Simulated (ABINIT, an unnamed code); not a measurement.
# Ta (Im-3m): electron-phonon coupling, part 3 of 6

Wanted: the coupling constant λ of Ta (Im-3m) at ambient pressure.

ABINIT 10.8.3; DFT PBE, scalar-relativistic, plane waves, PseudoDojo norm-conserving pseudopotentials.

So far. Step 3 (Relaxation): The volume changes by +1.6 % in this run and stands +1.6 % from the first cell. Step 4 (Self-consistent run for the response): The cell stands at -0.57 GPa: the relaxation ran with a smoothed and higher cutoff, and the difference is a stress of the finite basis. The relaxed cell has a = 3.320 Å (conventional setting).

### 7. Interpolated phonon bands

anaddb transforms the dynamical matrices to force constants and back along the path; points of the mesh come back as solved, but for the sum rule and, in polar crystals, the LO-TO term at Γ; the rest is interpolation.

Contents of anaddb.abi:

```
ddb_filepath "all_DDB"
output_file "anaddb.abo"
outdata_prefix "anaddb"
ifcflag 1
ngqpt 4 4 4
nqshft 1
q1shft 0.0 0.0 0.0
asr 1
chneut 0
dipdip 0
dipquad 0
quadquad 0
enunit 0
eivec 0
nph1l 62
qph1l 
    0.0 0.0 0.0 1.0
    0.05 -0.05 0.05 1.0
    0.1 -0.1 0.1 1.0
    0.15 -0.15 0.15 1.0
    0.2 -0.2 0.2 1.0
    0.25 -0.25 0.25 1.0
    0.3 -0.3 0.3 1.0
    0.35 -0.35 0.35 1.0
    0.4 -0.4 0.4 1.0
    0.45 -0.45 0.45 1.0
    0.5 -0.5 0.5 1.0
    0.45 -0.45 0.5 1.0
    0.4 -0.4 0.5 1.0
    0.35 -0.35 0.5 1.0
    0.3 -0.3 0.5 1.0
    0.25 -0.25 0.5 1.0
    0.2 -0.2 0.5 1.0
    0.15 -0.15 0.5 1.0
    0.1 -0.1 0.5 1.0
    0.05 -0.05 0.5 1.0
    0.0 0.0 0.5 1.0
    0.0 0.0 0.45 1.0
    0.0 0.0 0.4 1.0
    0.0 0.0 0.35 1.0
    0.0 0.0 0.3 1.0
    0.0 0.0 0.25 1.0
    0.0 0.0 0.2 1.0
    0.0 0.0 0.15 1.0
    0.0 0.0 0.1 1.0
    0.0 0.0 0.05 1.0
    0.0 0.0 0.0 1.0
    0.025 0.025 0.025 1.0
    0.05 0.05 0.05 1.0
    0.075 0.075 0.075 1.0
    0.1 0.1 0.1 1.0
    0.125 0.125 0.125 1.0
    0.15 0.15 0.15 1.0
    0.175 0.175 0.175 1.0
    0.2 0.2 0.2 1.0
    0.225 0.225 0.225 1.0
    0.25 0.25 0.25 1.0
    0.275 0.175 0.275 1.0
    0.3 0.1 0.3 1.0
    0.325 0.025 0.325 1.0
    0.35 -0.05 0.35 1.0
    0.375 -0.125 0.375 1.0
    0.4 -0.2 0.4 1.0
    0.425 -0.275 0.425 1.0
    0.45 -0.35 0.45 1.0
    0.475 -0.425 0.475 1.0
    0.5 -0.5 0.5 1.0
    0.25 0.25 0.25 1.0
    0.225 0.225 0.275 1.0
    0.2 0.2 0.3 1.0
    0.175 0.175 0.325 1.0
    0.15 0.15 0.35 1.0
    0.125 0.125 0.375 1.0
    0.1 0.1 0.4 1.0
    0.075 0.075 0.425 1.0
    0.05 0.05 0.45 1.0
    0.025 0.025 0.475 1.0
    0.0 0.0 0.5 1.0
```

Contents of mrgddb.in:

```
all_DDB
merged
8
dfpt_gammao_DDB
dfpt_qo_DS1_DDB
dfpt_qo_DS2_DDB
dfpt_qo_DS3_DDB
dfpt_qo_DS4_DDB
dfpt_qo_DS5_DDB
dfpt_qo_DS6_DDB
dfpt_qo_DS7_DDB
```

Launch:

```
> mrgddb < mrgddb.in > mrgddb.log
> OMP_NUM_THREADS=1 anaddb anaddb.abi > anaddb.log
```

Numbers of over 12 decimals in the logs are rounded to 6 here.

anaddb.abo, the main output file:

```text
[banners, grids, parts of the stress and lines that vanish by symmetry left out]
-outvars_anaddb: echo values of input variables ----------------------

 Flags :
[...]
Phonon wavevector (reduced coordinates) :  0.00000  0.00000  0.00000
 Phonon energies in Hartree :
[...]
Phonon frequencies in cm-1    :
-  0.000000E+00  0.000000E+00  0.000000E+00
[...]
Phonon wavevector (reduced coordinates) :  0.05000 -0.05000  0.05000
 Phonon energies in Hartree :
[...]
Phonon frequencies in cm-1    :
-  1.265160E+01  1.265160E+01  4.179532E+01
[...]
Phonon wavevector (reduced coordinates) :  0.10000 -0.10000  0.10000
 Phonon energies in Hartree :
[...]
Phonon frequencies in cm-1    :
-  2.914195E+01  2.914195E+01  8.118123E+01
[...]
Phonon wavevector (reduced coordinates) :  0.15000 -0.15000  0.15000
 Phonon energies in Hartree :
[...]
Phonon frequencies in cm-1    :
-  5.102707E+01  5.102707E+01  1.137116E+02
  Phonon wavevector (reduced coordinates) :  0.20000 -0.20000  0.20000
 Phonon energies in Hartree :
[...]
Phonon frequencies in cm-1    :
-  7.715059E+01  7.715059E+01  1.339708E+02
  Phonon wavevector (reduced coordinates) :  0.25000 -0.25000  0.25000
 Phonon energies in Hartree :
[...]
Phonon frequencies in cm-1    :
-  1.043173E+02  1.043173E+02  1.394905E+02
  Phonon wavevector (reduced coordinates) :  0.30000 -0.30000  0.30000
 Phonon energies in Hartree :
[...]
Phonon frequencies in cm-1    :
-  1.285313E+02  1.285313E+02  1.350250E+02
  Phonon wavevector (reduced coordinates) :  0.35000 -0.35000  0.35000
 Phonon energies in Hartree :
[...]
Phonon frequencies in cm-1    :
-  1.328758E+02  1.465769E+02  1.465769E+02
  Phonon wavevector (reduced coordinates) :  0.40000 -0.40000  0.40000
 Phonon energies in Hartree :
[...]
Phonon frequencies in cm-1    :
-  1.421854E+02  1.573532E+02  1.573532E+02
  Phonon wavevector (reduced coordinates) :  0.45000 -0.45000  0.45000
 Phonon energies in Hartree :
[...]
Phonon frequencies in cm-1    :
-  1.566491E+02  1.621536E+02  1.621536E+02
  Phonon wavevector (reduced coordinates) :  0.50000 -0.50000  0.50000
 Phonon energies in Hartree :
[...]
Phonon frequencies in cm-1    :
-  1.633567E+02  1.633567E+02  1.633567E+02
  Phonon wavevector (reduced coordinates) :  0.45000 -0.45000  0.50000
 Phonon energies in Hartree :
[...]
Phonon frequencies in cm-1    :
-  1.607042E+02  1.619106E+02  1.628174E+02
  Phonon wavevector (reduced coordinates) :  0.40000 -0.40000  0.50000
 Phonon energies in Hartree :
[...]
Phonon frequencies in cm-1    :
-  1.530773E+02  1.578519E+02  1.612508E+02
  Phonon wavevector (reduced coordinates) :  0.35000 -0.35000  0.50000
 Phonon energies in Hartree :
[...]
Phonon frequencies in cm-1    :
-  1.414652E+02  1.519933E+02  1.588045E+02
[...]
Phonon wavevector (reduced coordinates) :  0.17500  0.17500  0.32500
 Phonon energies in Hartree :
[...]
Phonon frequencies in cm-1    :
-  9.809392E+01  1.176419E+02  1.346834E+02
  Phonon wavevector (reduced coordinates) :  0.15000  0.15000  0.35000
 Phonon energies in Hartree :
[...]
Phonon frequencies in cm-1    :
-  9.277496E+01  1.186193E+02  1.372342E+02
  Phonon wavevector (reduced coordinates) :  0.12500  0.12500  0.37500
 Phonon energies in Hartree :
[...]
Phonon frequencies in cm-1    :
-  8.910170E+01  1.213926E+02  1.384650E+02
  Phonon wavevector (reduced coordinates) :  0.10000  0.10000  0.40000
 Phonon energies in Hartree :
[...]
Phonon frequencies in cm-1    :
-  8.712677E+01  1.258274E+02  1.386399E+02
  Phonon wavevector (reduced coordinates) :  0.07500  0.07500  0.42500
 Phonon energies in Hartree :
[...]
Phonon frequencies in cm-1    :
-  8.652425E+01  1.311150E+02  1.381320E+02
  Phonon wavevector (reduced coordinates) :  0.05000  0.05000  0.45000
 Phonon energies in Hartree :
[...]
Phonon frequencies in cm-1    :
-  8.672564E+01  1.360838E+02  1.373603E+02
  Phonon wavevector (reduced coordinates) :  0.02500  0.02500  0.47500
 Phonon energies in Hartree :
[...]
Phonon frequencies in cm-1    :
-  8.713624E+01  1.367123E+02  1.395980E+02
  Phonon wavevector (reduced coordinates) :  0.00000  0.00000  0.50000
 Phonon energies in Hartree :
[...]
Phonon frequencies in cm-1    :
-  8.732491E+01  1.364630E+02  1.408634E+02
-
```

Numbers from this step:

- lowest frequency on the path: 0 cm⁻¹

Anaddb. Phonon branches along the path, in cm⁻¹:

| point | branch 1 | branch 2 | branch 3 |
| --- | --- | --- | --- |
| Γ | 0 | 0 | 0 |
| halfway | 104 | 104 | 140 |
| H | 163 | 163 | 163 |
| halfway | 113 | 140 | 152 |
| N | 87 | 136 | 141 |
| halfway | 59 | 75 | 111 |
| Γ | 0 | 0 | 0 |
| halfway | 61 | 61 | 136 |
| P | 119 | 119 | 119 |
| halfway | 106 | 136 | 136 |
| H | 163 | 163 | 163 |
| jump to P | 119 | 119 | 119 |
| halfway | 89 | 121 | 138 |
| N | 87 | 136 | 141 |

The phonon branches as a text plot (rows in cm⁻¹):

```
    160 |         ******                                ***
    153 |          *  ****                             **
    146 |        *      * **                ***
    140 |     **  *    * ** ***                       *      ****
    133 |    *  **         ** **           *   *    ** *    *  *
    126 |       *       *      **                ***       *  *
    119 |                                 *     *     *    ***
    112 |   *            *      **             *           *
    106 |     **                                 *   *
     99 |                 *       *           *   * *       *
     92 |                  *             *         *         *
     85 |                   ****             *                ***
     78 |  * *                  ** *
     71 |                                   *
     65 |                               *  *
     58 |                        **
     51 |   *                     * *     *
     44 | *
     37 |                          *     *
     31 |  *                         * **
     24 |                           *
     17 |                              *
     10 | *                          *
      3 |*                            *
         Γ           H       N        Γ         P        H|P    N
```

All branches are real along the path.

### 8. Density of states

Sums over the zone need many more wavevectors than were solved, so the interpolation is sampled on a dense mesh.

Contents of anaddb.abi:

```
ddb_filepath "all_DDB"
output_file "anaddb.abo"
outdata_prefix "anaddb"
ifcflag 1
ngqpt 4 4 4
nqshft 1
q1shft 0.0 0.0 0.0
asr 1
chneut 0
dipdip 0
dipquad 0
quadquad 0
prtdos 2
ng2qpt 19 19 19
dosdeltae 4.5563e-06
ntemper 11
temperinc 100.0
tempermin 0.0
```

Launch:

```
> OMP_NUM_THREADS=1 anaddb anaddb.abi > anaddb.log
```

anaddb.abo, the main output file:

```text
[banners, grids, parts of the stress and lines that vanish by symmetry left out]
-outvars_anaddb: echo values of input variables ----------------------

 Flags :
     ifcflag         1
 Miscellaneous information :
         asr         1
      chneut         0
 Interatomic Force Constants Inputs :
      dipdip         0
     dipquad         0
    quadquad         0
      ifcana         0
      ifcout         0
 Description of grid 1 :
        brav         1
       ngqpt         4         4         4
      nqshft         1
      q1shft
                     0.00000000E+00  0.00000000E+00  0.00000000E+00
 Phonon DOS information :
   dosdeltae  4.55630000E-06
    dossmear  4.55633525E-06
 Description of grid 2 (Fourier interp. or BZ sampling):
      ng2qpt        19        19        19
      ngrids         4
      q2shft         0.00000000E+00  0.00000000E+00  0.00000000E+00

================================================================================

 read the DDB information and perform some checks

  ==== Info on the Cryst% object ====
 Real(R)+Recip(G) space primitive vectors, cartesian coordinates (Bohr,Bohr^-1):
 R(1)= -3.1365966  3.1365966  3.1365966  G(1)=  0.0000000  0.1594084  0.1594084
 R(2)=  3.1365966 -3.1365966  3.1365966  G(2)=  0.1594084  0.0000000  0.1594084
 R(3)=  3.1365966  3.1365966 -3.1365966  G(3)=  0.1594084  0.1594084  0.0000000
 Unit cell volume ucvol=  1.2343434E+02 bohr^3
 Angles (23,13,12)=  1.09471221E+02  1.09471221E+02  1.09471221E+02 degrees
 Time-reversal symmetry is present
 Reduced atomic positions [iatom, xred, symbol]:
    1)    0.0000000  0.0000000  0.0000000  Ta

 DDB file with 8 blocks has been read.

================================================================================

 Calculation of the interatomic forces

       Homogeneous q point set in the B.Z.
 Grid q points  :       64
  1)   0.00000000E+00  0.00000000E+00  0.00000000E+00
  2)   2.50000000E-01  0.00000000E+00  0.00000000E+00
  3)   5.00000000E-01  0.00000000E+00  0.00000000E+00
  4)  -2.50000000E-01  0.00000000E+00  0.00000000E+00
  5)   0.00000000E+00  2.50000000E-01  0.00000000E+00
  6)   2.50000000E-01  2.50000000E-01  0.00000000E+00
  7)   5.00000000E-01  2.50000000E-01  0.00000000E+00
  8)  -2.50000000E-01  2.50000000E-01  0.00000000E+00
  9)   0.00000000E+00  5.00000000E-01  0.00000000E+00
 10)   2.50000000E-01  5.00000000E-01  0.00000000E+00
 11)   5.00000000E-01  5.00000000E-01  0.00000000E+00
 12)  -2.50000000E-01  5.00000000E-01  0.00000000E+00
 13)   0.00000000E+00 -2.50000000E-01  0.00000000E+00
 14)   2.50000000E-01 -2.50000000E-01  0.00000000E+00
[...]
58)   2.50000000E-01  5.00000000E-01 -2.50000000E-01
 59)   5.00000000E-01  5.00000000E-01 -2.50000000E-01
 60)  -2.50000000E-01  5.00000000E-01 -2.50000000E-01
 61)   0.00000000E+00 -2.50000000E-01 -2.50000000E-01
 62)   2.50000000E-01 -2.50000000E-01 -2.50000000E-01
 63)   5.00000000E-01 -2.50000000E-01 -2.50000000E-01
 64)  -2.50000000E-01 -2.50000000E-01 -2.50000000E-01

 The interatomic forces have been obtained

================================================================================

 Calculation of phonon density of states

 Average speed of sound partial sums:     0.1016431989E-02 (at units)
-                                   =           2.2236 [km/s]

 Debye frequency from partial sums:     0.7957011508E-03 (Ha)
-                                 =     0.5235462068E+01 (THz)
-Debye temperature from partial sums:     0.2512625506E+03 (K)

 Average speed of sound:     0.8243132068E-03 (at units)
-                      =           1.8033 [km/s]

 Debye frequency from DOS:     0.6453033496E-03 (Ha)
-                        =     0.4245892073E+01 (THz)
-Debye temperature from DOS:     0.2037706812E+03 (K)

-
```

Numbers from this step:

```
share of modes beyond 3i cm⁻¹ on the dense interpolated mesh : 0
zero-point energy per atom                                   : 20.72 meV
heat capacity at 300 K                                       : 24.32 J/(mol atoms K)
vibrational entropy at 300 K                                 : 42.13 J/(mol atoms K)
```

The phonon density of states has structure finer than the step of the table below, so its rows give means over 10 cm⁻¹, whole bins alone (the curve runs from -30 to 193 cm⁻¹). Peaks (cm⁻¹: height): 87.0: 0.0551, 139.0: 0.112.

Tetrahedra. Table of phonon density of states by wavenumber; means over each step:

| wavenumber (cm⁻¹) | phonon density of states (1/cm⁻¹/cell) |
| --- | --- |
| 0 | 8.5e-6 |
| 10 | 3.0e-4 |
| 20 | 0.00127 |
| 30 | 0.00257 |
| 40 | 0.00427 |
| 50 | 0.00645 |
| 60 | 0.00929 |
| 70 | 0.0135 |
| 80 | 0.0225 |
| 90 | 0.0380 |
| 100 | 0.0230 |
| 110 | 0.0217 |
| 120 | 0.0264 |
| 130 | 0.0339 |
| 140 | 0.0755 |
| 150 | 0.0171 |
| 160 | 0.00469 |
| 170 | 0 |

Harmonic thermodynamic functions per atom, summed over the density of states scaled to three modes an atom; melting is ignored. Thermodynamic functions:

| T (K) | F_vib (meV/atom) | S (J/mol-atom/K) | C_V (J/mol-atom/K) |
| --- | --- | --- | --- |
| 0 | 20.72 | 0 | 0 |
| 50 | 19.82 | 5.806 | 11.61 |
| 100 | 13.81 | 17.06 | 20.05 |
| 200 | -12.52 | 32.4 | 23.57 |
| 300 | -51.46 | 42.13 | 24.32 |
| 400 | -98.93 | 49.16 | 24.59 |
| 500 | -152.8 | 54.67 | 24.71 |
| 600 | -211.9 | 59.18 | 24.79 |
| 700 | -275.3 | 63 | 24.83 |
| 800 | -342.3 | 66.32 | 24.85 |
| 900 | -412.6 | 69.25 | 24.87 |
| 1000 | -485.8 | 71.87 | 24.89 |

At 300 K the heat capacity has reached 97 % of the Dulong-Petit value.

### 9. Levels on a dense mesh

The coupling is a sum over pairs of states at the Fermi level and needs a much denser mesh than the density does.

Contents of nscf.abi:

```
# bands on a dense mesh
iscf -2
getden_filepath "gso_DEN"
tolwfr 1.0d-16
nbdbuf 2
prtwf 1

# basis, mesh and filling
ecut 25.0
ngkpt 24 24 24
nshiftk 1
shiftk 0.0 0.0 0.0
istwfk *1
occopt 7
tsmear 0.01
nband 12
nstep 100
diemac 1000000.0
prtebands 0
prtgsr 0

# cell and atoms
acell 5.43274471 5.43274471 5.43274471
rprim 
    -0.5773502692 0.5773502692 0.5773502692
    0.5773502692 -0.5773502692 0.5773502692
    0.5773502692 0.5773502692 -0.5773502692
ntypat 1
znucl 73
natom 1
typat 1
xred 
    0.0 0.0 0.0
pp_dirpath "./pseudo"
pseudos "Ta.upf"
```

Launch:

```
> OMP_NUM_THREADS=1 mpirun -n 4 abinit nscf.abi > nscf.log
```

nscf.abo, the main output file:

```text
[banners, grids, parts of the stress and lines that vanish by symmetry left out]
- input  file    -> nscf.abi
- output file    -> nscf.abo
- root for input  files -> nscfi
[...]
Symmetries : space group Im -3 m (#229); Bravais cI (body-center cubic)
[...]
mpw =         749          nfft =       19683          nkpt =         413
[...]
== DATASET  1 ==================================================================
[...]
cutoff_energies: {ecut:  25.0, pawecutdg:  -1.0, }
[...]
-outvars: echo values of variables after computation
            acell      5.4327447100E+00  5.4327447100E+00  5.4327447100E+00 Bohr
================================================================================
```

[end of part 3 of 6]

[Host names and launcher messages were left out of these logs when they were recorded.]

[Logs are printed without paths, hosts, clocks, repeated set-up lines and the standing remarks that a program may print on its own settings, such as how far it seeks lower states.]

[Hosts, paths, dates, database ids (printed as entryN), source tags and the programs' standing remarks are cut or masked in the printed files.]
